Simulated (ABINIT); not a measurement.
# MgF2 (Sellaite): making up for missing bands, part 2 of 2

Aim: few bands, with and without a completion of the sum over empty states, for MgF2 (Sellaite).

ABINIT 10.8.3; PBE and many-body steps on it, plane waves. Known limits of the many-body steps: not at the basis limit; coarse k mesh.

So far. Step 3 (Screening, 4×4×4 mesh, 92 bands, screening to 122.5 eV): Local fields lower ε∞ by 4 %. On a Γ-centred mesh this coarse the value itself is usually too large, while a short band sum pulls it down. Step 4 (92 bands): The gap on the mesh goes from 7.15 eV to 11.16 eV, a correction of +4.01 eV.

## Step 6: 32 bands

This step: G0W0 on PBE, plane waves, norm-conserving pseudopotentials.

run.abi reads:

```
acell 3*1.0 Angstrom
rprim 
  4.625000000000 0.000000000000 0.000000000000
  0.000000000000 4.625000000000 0.000000000000
  0.000000000000 0.000000000000 3.052000000000
ntypat 2
znucl 12 9
natom 6
typat 1 1 2 2 2 2
xred 
  0.000000000000 0.000000000000 0.000000000000
  0.500000000000 0.500000000000 0.500000000000
  0.303000000000 0.303000000000 0.000000000000
  0.197000000000 0.803000000000 0.500000000000
  0.697000000000 0.697000000000 0.000000000000
  0.803000000000 0.197000000000 0.500000000000
pp_dirpath "pseudos"
pseudos "Mg.upf, F.upf"
ecut 38
ngkpt 4 4 4
nshiftk 1
shiftk 0 0 0
kptopt 1
chksymbreak 0
istwfk *1
occopt 1
irdwfk 1
optdriver 4
nband 32
gwcalctyp 0
ecutsigx 38
symsigma 1
nkptgw 1
kptgw 
  0.0000000000 0.0000000000 0.0000000000
bdgw 
  22 27
ecuteps 4.5
irdscr 1
ppmodel 1
indata_prefix "in"
outdata_prefix "out"
tmpdata_prefix "tmp"
```

On the command line:

```console
OMP_NUM_THREADS=1 mpirun -n 8 abinit run.abi > log
```

Numbers of over 12 decimals in the logs are rounded to 6 here.

Log:

```text
.Version 10.8.3 of ABINIT. v10.8.2 released Aug 2026.

 Symmetries : space group P4_2/m n m (#136); Bravais tP (primitive tetrag.)
[... echo of the input left out ...]
== DATASET  1 ==================================================================
-   mpi_nproc: 8, omp_nthreads: 1 (-1 if OMP is not activated)

--- !DatasetInfo
iteration_state: {dtset: 1, }
dimensions: {natom: 6, nkpt: 18, mband: 32, nsppol: 1, nspinor: 1, nspden: 1, mpw: 4960, }
cutoff_energies: {ecut:  38.0, pawecutdg:  -1.0, }
electrons: {nelect:   4.80000000E+01, charge:   0.00000000E+00, occopt:   1.00000000E+00, tsmear:   1.00000000E-02, }

 SIGMA: Calculation of the GW corrections

 Based on a program developped by R.W. Godby, V. Olevano, G. Onida, and L. Reining.
 Incorporated in ABINIT by V. Olevano, G.-M. Rignanese, and M. Torrent.
.Using double precision arithmetic ; gwpc =  8

[... cell and pseudopotentials left out ...]
--------------------------------------------------------------------------------

 ==== K-mesh for the wavefunctions ====
 Number of points in the irreducible wedge :    18
[... list of points left out ...]
 Together with 16 symmetry operations and time-reversal symmetry
 yields    64 points in the full Brillouin Zone.

 ==== Q-mesh for screening function ====
 Number of points in the irreducible wedge :    18
[... list of points left out ...]
 Together with 16 symmetry operations and time-reversal symmetry
 yields    64 points in the full Brillouin Zone.

 vcoul_init : cutoff-mode = AUXILIARY_FUNCTION
 q-points for optical limit:   1
     1)      0.000010    0.000020    0.000030
 setmesh: FFT mesh size selected  =    50x   50x   36
          total number of points  =        90000

 Number of electrons calculated from density =   48.0000; Expected =   48.0000
[...]
number of k-points in BZ                           64
 number of q-points in BZ                           64
 number of frequencies for dSigma/dE                 9
 frequency step for dSigma/dE [eV]                0.25
 number of omega for Sigma on real axis              0
 max omega for Sigma on real axis  [eV]           0.00
 zcut for avoiding poles [eV]                     0.10

 EPSILON^-1 parameters (SCR file):
 dimension of the eps^-1 matrix on file            197
 dimension of the eps^-1 matrix used               197
 number of plane-waves for wavefunctions          4905
 number of bands                                    32
 number of q-points in IBZ                          18
 number of frequencies                               2
 number of real frequencies                          1
 number of imag frequencies                          1

 matrix elements of self-energy operator (all in [eV])

 Perturbative Calculation

--- !SelfEnergy_ee
iteration_state: {dtset: 1, }
kpoint     : [   0.000,    0.000,    0.000, ]
spin       : 1
KS_gap     :    7.151
QP_gap     :   12.823
Delta_QP_KS:    5.671
data: !SigmaeeData |
     Band     E0 <VxcDFT>   SigX SigC(E0)      Z dSigC/dE  Sig(E)    E-E0       E
       22  -0.260 -23.179 -30.856   4.302   0.827  -0.209 -25.971  -2.791  -3.051
       23  -0.260 -23.179 -30.856   4.302   0.827  -0.209 -25.971  -2.791  -3.051
       24   0.068 -23.230 -31.033   4.380   0.825  -0.213 -26.053  -2.824  -2.756
       25   7.219 -11.043  -6.580  -1.348   0.914  -0.094  -8.195   2.848  10.067
       26  12.373 -10.209  -5.029  -1.408   0.916  -0.092  -6.754   3.455  15.828
       27  12.373 -10.209  -5.029  -1.408   0.916  -0.092  -6.754   3.455  15.828

== END DATASET(S) ==============================================================
================================================================================

 -outvars: echo values of variables after computation  --------
           etotal      0.0000000000E+00
            nband          32
             nkpt          18
          spgroup         136
 [... the other variables as echoed above ...]

 Calculation completed.
```

Wall time 8.3 s (8 MPI ranks of AMD EPYC 7R43, shared host); peak memory 1.7 GiB.

Numbers from this step:

```
G0W0 gap on the points computed              : 12.82 eV
starting gap on the mesh                     : 7.152 eV
k of the valence top                         : 0, 0, 0
k of the conduction bottom                   : 0, 0, 0
Z at the valence top                         : 0.825
Z at the conduction bottom                   : 0.914
least direct G0W0 gap on the computed points : 12.82 eV
```

Against G0W0 in ABINIT (4×4×4 mesh, 92 bands, screening to 122.5 eV, Godby-Needs plasmon pole), the gap moves by +1.661 eV.

## Step 7: Screening, 4×4×4 mesh, 32 bands, screening to 122.5 eV

This step: RPA screening on PBE, plane waves, norm-conserving pseudopotentials.

Changes to run.abi since step 6:

```diff
@@ -27,15 +27,10 @@
 irdwfk 1
-optdriver 4
+optdriver 3
 nband 32
-gwcalctyp 0
-ecutsigx 38
-symsigma 1
-nkptgw 1
-kptgw 
-  0.0000000000 0.0000000000 0.0000000000
-bdgw 
-  22 27
 ecuteps 4.5
-irdscr 1
-ppmodel 1
+inclvkb 2
+awtr 1
+symchi 1
+gwcomp 1
+gwencomp 2
 indata_prefix "in"
```

Log:

```text
.Version 10.8.3 of ABINIT. v10.8.2 released Aug 2026.

 Symmetries : space group P4_2/m n m (#136); Bravais tP (primitive tetrag.)
[... echo of the input left out ...]
== DATASET  1 ==================================================================
-   mpi_nproc: 8, omp_nthreads: 1 (-1 if OMP is not activated)

--- !DatasetInfo
iteration_state: {dtset: 1, }
dimensions: {natom: 6, nkpt: 18, mband: 32, nsppol: 1, nspinor: 1, nspden: 1, mpw: 4960, }
cutoff_energies: {ecut:  38.0, pawecutdg:  -1.0, }
[...]
--------------------------------------------------------------------------------
[... chi0 elements left out ...]
 For q-point:  0.000010 0.000020 0.000030
  dielectric constant =   1.6251
  dielectric constant without local fields =   1.6433

  Average fulfillment of the sum rule on Im[epsilon] for q-point    1 :    106.62  [%]
[... wings left out ...]
  q-point number  2        q = ( 0.250000, 0.000000, 0.000000) [r.l.u.]
--------------------------------------------------------------------------------
[... chi0 elements left out ...]
  Average fulfillment of the sum rule on Im[epsilon] for q-point    2 :    127.95  [%]

 [... 16 further q-points ...]
```

Elapsed: 2 min, on 8 MPI ranks; peak memory 2.9 GiB; 16 min of CPU time.

Numbers from this step:

```
ε∞ with local fields, on this mesh, along the program's q direction : 1.625
the same without local fields                                       : 1.643
plasma frequency                                                    : 31.84 eV
plane waves in the screening matrix                                 : 197
```

## Step 8: 32 bands, completed

This step: G0W0 on PBE, plane waves, norm-conserving pseudopotentials.

Changes to run.abi since step 7:

```diff
@@ -27,8 +27,15 @@
 irdwfk 1
-optdriver 3
+optdriver 4
 nband 32
+gwcalctyp 0
+ecutsigx 38
+symsigma 1
+nkptgw 1
+kptgw 
+  0.0000000000 0.0000000000 0.0000000000
+bdgw 
+  22 27
 ecuteps 4.5
-inclvkb 2
-awtr 1
-symchi 1
+irdscr 1
+ppmodel 1
 gwcomp 1
```

Log:

```text
.Version 10.8.3 of ABINIT. v10.8.2 released Aug 2026.

 Symmetries : space group P4_2/m n m (#136); Bravais tP (primitive tetrag.)
[... echo of the input left out ...]
== DATASET  1 ==================================================================
-   mpi_nproc: 8, omp_nthreads: 1 (-1 if OMP is not activated)

--- !DatasetInfo
iteration_state: {dtset: 1, }
dimensions: {natom: 6, nkpt: 18, mband: 32, nsppol: 1, nspinor: 1, nspden: 1, mpw: 4960, }
cutoff_energies: {ecut:  38.0, pawecutdg:  -1.0, }
[...]
25   7.219 -11.043  -6.580  -2.464   0.920  -0.087  -9.204   1.839   9.058
       26  12.373 -10.209  -5.029  -2.590   0.927  -0.079  -7.809   2.399  14.772
       27  12.373 -10.209  -5.029  -2.590   0.927  -0.079  -7.809   2.399  14.772

== END DATASET(S) ==============================================================
================================================================================

 -outvars: echo values of variables after computation  --------
           etotal      0.0000000000E+00
            nband          32
             nkpt          18
          spgroup         136
 [... the other variables as echoed above ...]

 Calculation completed.
```

Wall time 8.6 s (8 MPI ranks); peak memory 1.9 GiB.

This step gave:

```
G0W0 gap on the points computed              : 12.26 eV
starting gap on the mesh                     : 7.152 eV
k of the valence top                         : 0, 0, 0
k of the conduction bottom                   : 0, 0, 0
least direct G0W0 gap on the computed points : 12.26 eV
```

Against G0W0 in ABINIT (4×4×4 mesh, 92 bands, screening to 122.5 eV, Godby-Needs plasmon pole), the gap moves by +1.100 eV.

## Step 9: Screening, 4×4×4 mesh, 48 bands, screening to 122.5 eV

This step: RPA screening on PBE, plane waves, norm-conserving pseudopotentials.

Changes to run.abi since step 8:

```diff
@@ -27,17 +27,8 @@
 irdwfk 1
-optdriver 4
-nband 32
-gwcalctyp 0
-ecutsigx 38
-symsigma 1
-nkptgw 1
-kptgw 
-  0.0000000000 0.0000000000 0.0000000000
-bdgw 
-  22 27
+optdriver 3
+nband 48
 ecuteps 4.5
-irdscr 1
-ppmodel 1
-gwcomp 1
-gwencomp 2
+inclvkb 2
+awtr 1
+symchi 1
 indata_prefix "in"
```

Log:

```text
.Version 10.8.3 of ABINIT. v10.8.2 released Aug 2026.

 Symmetries : space group P4_2/m n m (#136); Bravais tP (primitive tetrag.)
[... echo of the input left out ...]
== DATASET  1 ==================================================================
-   mpi_nproc: 8, omp_nthreads: 1 (-1 if OMP is not activated)

--- !DatasetInfo
iteration_state: {dtset: 1, }
dimensions: {natom: 6, nkpt: 18, mband: 48, nsppol: 1, nspinor: 1, nspden: 1, mpw: 4960, }
cutoff_energies: {ecut:  38.0, pawecutdg:  -1.0, }
[...]
--------------------------------------------------------------------------------
[... chi0 elements left out ...]
 For q-point:  0.000010 0.000020 0.000030
  dielectric constant =   1.8756
  dielectric constant without local fields =   1.9290

  Average fulfillment of the sum rule on Im[epsilon] for q-point    1 :     16.92  [%]
[... wings left out ...]
  q-point number  2        q = ( 0.250000, 0.000000, 0.000000) [r.l.u.]
--------------------------------------------------------------------------------
[... chi0 elements left out ...]
  Average fulfillment of the sum rule on Im[epsilon] for q-point    2 :     27.54  [%]

 [... 16 further q-points ...]
```

Run time: 62 s. Hardware: 8 MPI ranks; peak memory 2.9 GiB.

Numbers from this step:

```
ε∞ with local fields, on this mesh, along the program's q direction : 1.876
the same without local fields                                       : 1.929
plasma frequency                                                    : 31.84 eV
plane waves in the screening matrix                                 : 197
```

## Step 10: 48 bands

This step: G0W0 on PBE, plane waves, norm-conserving pseudopotentials.

Changes to run.abi since step 9:

```diff
@@ -27,8 +27,15 @@
 irdwfk 1
-optdriver 3
+optdriver 4
 nband 48
+gwcalctyp 0
+ecutsigx 38
+symsigma 1
+nkptgw 1
+kptgw 
+  0.0000000000 0.0000000000 0.0000000000
+bdgw 
+  22 27
 ecuteps 4.5
-inclvkb 2
-awtr 1
-symchi 1
+irdscr 1
+ppmodel 1
 indata_prefix "in"
```

Log:

```text
.Version 10.8.3 of ABINIT. v10.8.2 released Aug 2026.

 Symmetries : space group P4_2/m n m (#136); Bravais tP (primitive tetrag.)
[... echo of the input left out ...]
== DATASET  1 ==================================================================
-   mpi_nproc: 8, omp_nthreads: 1 (-1 if OMP is not activated)

--- !DatasetInfo
iteration_state: {dtset: 1, }
dimensions: {natom: 6, nkpt: 18, mband: 48, nsppol: 1, nspinor: 1, nspden: 1, mpw: 4960, }
cutoff_energies: {ecut:  38.0, pawecutdg:  -1.0, }
[...]
25   7.219 -11.043  -6.580  -2.121   0.903  -0.108  -8.929   2.114   9.334
       26  12.373 -10.209  -5.029  -2.351   0.901  -0.110  -7.659   2.549  14.922
       27  12.373 -10.209  -5.029  -2.351   0.901  -0.110  -7.659   2.549  14.922

== END DATASET(S) ==============================================================
================================================================================

 -outvars: echo values of variables after computation  --------
           etotal      0.0000000000E+00
            nband          48
             nkpt          18
          spgroup         136
 [... the other variables as echoed above ...]

 Calculation completed.
```

Wall time 9.4 s (8 MPI ranks); peak memory 1.9 GiB; 71 s of CPU time.

This step gave:

| Quantity | Value |
| --- | --- |
| G0W0 gap on the points computed | 11.57 eV |
| starting gap on the mesh | 7.152 eV |
| k of the valence top | 0, 0, 0 |
| k of the conduction bottom | 0, 0, 0 |
| least direct G0W0 gap on the computed points | 11.57 eV |

Against G0W0 in ABINIT (4×4×4 mesh, 92 bands, screening to 122.5 eV, Godby-Needs plasmon pole), the gap moves by +0.411 eV.

## Step 11: Screening, 4×4×4 mesh, 48 bands, screening to 122.5 eV

This step: RPA screening on PBE, plane waves, norm-conserving pseudopotentials.

Changes to run.abi since step 10:

```diff
@@ -27,15 +27,10 @@
 irdwfk 1
-optdriver 4
+optdriver 3
 nband 48
-gwcalctyp 0
-ecutsigx 38
-symsigma 1
-nkptgw 1
-kptgw 
-  0.0000000000 0.0000000000 0.0000000000
-bdgw 
-  22 27
 ecuteps 4.5
-irdscr 1
-ppmodel 1
+inclvkb 2
+awtr 1
+symchi 1
+gwcomp 1
+gwencomp 1.5
 indata_prefix "in"
```

Log:

```text
.Version 10.8.3 of ABINIT. v10.8.2 released Aug 2026.

 Symmetries : space group P4_2/m n m (#136); Bravais tP (primitive tetrag.)
[... echo of the input left out ...]
== DATASET  1 ==================================================================
-   mpi_nproc: 8, omp_nthreads: 1 (-1 if OMP is not activated)

--- !DatasetInfo
iteration_state: {dtset: 1, }
dimensions: {natom: 6, nkpt: 18, mband: 48, nsppol: 1, nspinor: 1, nspden: 1, mpw: 4960, }
cutoff_energies: {ecut:  38.0, pawecutdg:  -1.0, }
[...]
--------------------------------------------------------------------------------
[... chi0 elements left out ...]
 For q-point:  0.000010 0.000020 0.000030
  dielectric constant =   1.8802
  dielectric constant without local fields =   1.9290

  Average fulfillment of the sum rule on Im[epsilon] for q-point    1 :     93.37  [%]
[... wings left out ...]
  q-point number  2        q = ( 0.250000, 0.000000, 0.000000) [r.l.u.]
--------------------------------------------------------------------------------
[... chi0 elements left out ...]
  Average fulfillment of the sum rule on Im[epsilon] for q-point    2 :    101.67  [%]

 [... 16 further q-points ...]
```

Elapsed: 2.5 min, on 8 MPI ranks; peak memory 3.1 GiB; 20 min of CPU time.

Numbers from this step:

| Quantity | Value |
| --- | --- |
| ε∞ with local fields, on this mesh, along the program's q direction | 1.880 |
| the same without local fields | 1.929 |
| plasma frequency | 31.84 eV |
| plane waves in the screening matrix | 197 |

## Step 12: 48 bands, completed

This step: G0W0 on PBE, plane waves, norm-conserving pseudopotentials.

Changes to run.abi since step 11:

```diff
@@ -27,8 +27,15 @@
 irdwfk 1
-optdriver 3
+optdriver 4
 nband 48
+gwcalctyp 0
+ecutsigx 38
+symsigma 1
+nkptgw 1
+kptgw 
+  0.0000000000 0.0000000000 0.0000000000
+bdgw 
+  22 27
 ecuteps 4.5
-inclvkb 2
-awtr 1
-symchi 1
+irdscr 1
+ppmodel 1
 gwcomp 1
```

Log:

```text
.Version 10.8.3 of ABINIT. v10.8.2 released Aug 2026.

 Symmetries : space group P4_2/m n m (#136); Bravais tP (primitive tetrag.)
[... echo of the input left out ...]
== DATASET  1 ==================================================================
-   mpi_nproc: 8, omp_nthreads: 1 (-1 if OMP is not activated)

--- !DatasetInfo
iteration_state: {dtset: 1, }
dimensions: {natom: 6, nkpt: 18, mband: 48, nsppol: 1, nspinor: 1, nspden: 1, mpw: 4960, }
cutoff_energies: {ecut:  38.0, pawecutdg:  -1.0, }
[...]
25   7.219 -11.043  -6.580  -3.007   0.905  -0.105  -9.726   1.317   8.537
       26  12.373 -10.209  -5.029  -3.293   0.905  -0.105  -8.501   1.708  14.081
       27  12.373 -10.209  -5.029  -3.293   0.905  -0.105  -8.501   1.708  14.081

== END DATASET(S) ==============================================================
================================================================================

 -outvars: echo values of variables after computation  --------
           etotal      0.0000000000E+00
            nband          48
             nkpt          18
          spgroup         136
 [... the other variables as echoed above ...]

 Calculation completed.
```

Run time: 10 s. Hardware: 8 MPI ranks; peak memory 2 GiB.

This step gave:

```yaml
g0w0_gap_on_the_points_computed: 11.41 eV
starting_gap_on_the_mesh: 7.152 eV
k_of_the_valence_top: 0, 0, 0
k_of_the_conduction_bottom: 0, 0, 0
least_direct_g0w0_gap_on_the_computed_points: 11.41 eV
```

Against G0W0 in ABINIT (4×4×4 mesh, 92 bands, screening to 122.5 eV, Godby-Needs plasmon pole), the gap moves by +0.246 eV.

## Step 13: Side by side

Times are wall times on 8 MPI ranks of AMD EPYC 7R43, shared host, good to a factor of about two. A run's time includes the screening step that it read.

```csv
run,mesh,bands,screening cutoff (eV),DFT gap (eV),gap on the mesh (eV),direct (eV),ε∞ used,time
92 bands,4×4×4,92,122.5,7.152,11.162,11.162,1.94,2 min
32 bands,4×4×4,32,122.5,7.152,12.823,12.823,1.62,38 s
"32 bands, completed",4×4×4,32,122.5,7.152,12.262,12.262,1.63,2.1 min
48 bands,4×4×4,48,122.5,7.152,11.573,11.573,1.88,71 s
"48 bands, completed",4×4×4,48,122.5,7.152,11.408,11.408,1.88,2.6 min
```

## Step 14: Outcome

| Property | Result |
| --- | --- |
| 92 bands | 11.162 eV |
| 32 bands | 12.823 eV |
| 32 bands, completed | 12.262 eV |
| 48 bands | 11.573 eV |
| 48 bands, completed | 11.408 eV |

In words: 32 bands: +1.661 eV against 92 bands. 32 bands, completed: +1.100 eV against 92 bands. 48 bands: +0.411 eV against 92 bands. 48 bands, completed: +0.246 eV against 92 bands. The row with most bands is itself short of the limit, so it is no exact reference, and agreement of a truncated run with it can be a cancellation between the edges. In the G0W0 runs levels were corrected at 1 k point alone, so a gap called «on the mesh» is the least over those, and an edge elsewhere would be missed. The 4×4×4 mesh is coarse for this cell, which bears on the long-range parts of exchange and screening.

[Paths, hosts, dates, memory and timing lines, banners, echoed tables and standing remarks are left out of the program output.]

[Logs are printed without paths, hosts, clocks, repeated set-up lines and the standing remarks that a program may print on its own settings, such as how far it seeks lower states.]

[Runs of the session that timed out or met a known fault of the program may be left out.]

[Hosts, paths, dates, database ids (printed as entryN), source tags and the programs' standing remarks are cut or masked in the printed files.]

[G0W0 gaps are taken among the corrected bands and points alone; a level outside them can change the order at an edge.]

[Where the unnamed code stands beside ABINIT at settings called matched, ABINIT's density can come from a denser mesh and the files from another edition; pairs whose starting gaps differed by over 0.03 eV were left out, so agreement reads better than it is.]
